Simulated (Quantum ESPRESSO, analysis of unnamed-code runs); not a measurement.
Entries from a set of simulations; values are calculated unless marked as measured.

### Vibrations at H_C in MgB2C2 (Pnnm) from displaced atoms (Quantum ESPRESSO)

The cell holds 60 atoms: 12 Mg, 24 B, 23 C and 1 H. Cell: a = 8.420 Å, b = 8.420 Å, c = 8.239 Å, α = 90.0°, β = 90.0°, γ = 66.0°. It derives from MgB2C2. Nearest the centre at fractional (0.502, 0.719, 0.500): H34 at 1.48 Å, B28 at 1.57 Å, B49 at 1.81 Å, B29 at 1.82 Å, Mg24 at 2.30 Å, Mg44 at 2.30 Å, Mg22 at 2.36 Å, C40 at 2.66 Å.

* method: Quantum ESPRESSO plane-wave DFT, LDA, GBRV 1.5 LDA potentials; relaxation of all atoms of a defect supercell at fixed charge in a uniform background (and 2 further levels or steps)
* program: Quantum ESPRESSO 7.5 and analysis of the unnamed code runs 0.2.0
* settings of one run: cutoff 612.256 eV, 151 bands, valence H: 1.0, Mg: 10.0, C: 4.0, B: 3.0 e, potential kinds H: us, Mg: us, C: us, B: us, LDA form PZ81
* cost: 19 runs, 31 min in all on 4 MPI ranks of Arm Neoverse V2, shared host (the runs of this entry)
* notes: Limits: harmonic modes at zero temperature, one cell at the zone centre, and LDA’s own bond lengths, which move frequencies by a few per cent; hydrogen in a bridge or a short hydrogen bond is strongly anharmonic, and modes on the outer displaced atoms depend on the cut.
* atoms displaced: 3
* highest modes: 2280, 928, 769, 725 cm⁻¹
* highest mode lies on: H34, share 0.94

The highest mode lies at 2280 cm⁻¹, with a share of 0.94 on H34. In the relaxed cell the nearest neighbours of H34 are B28 at 1.25 Å, Mg22 at 1.99 Å and B26 at 2.16 Å.

[Hosts, paths, dates, database ids (printed as entryN), source tags and the programs' standing remarks are cut or masked in the printed files.]
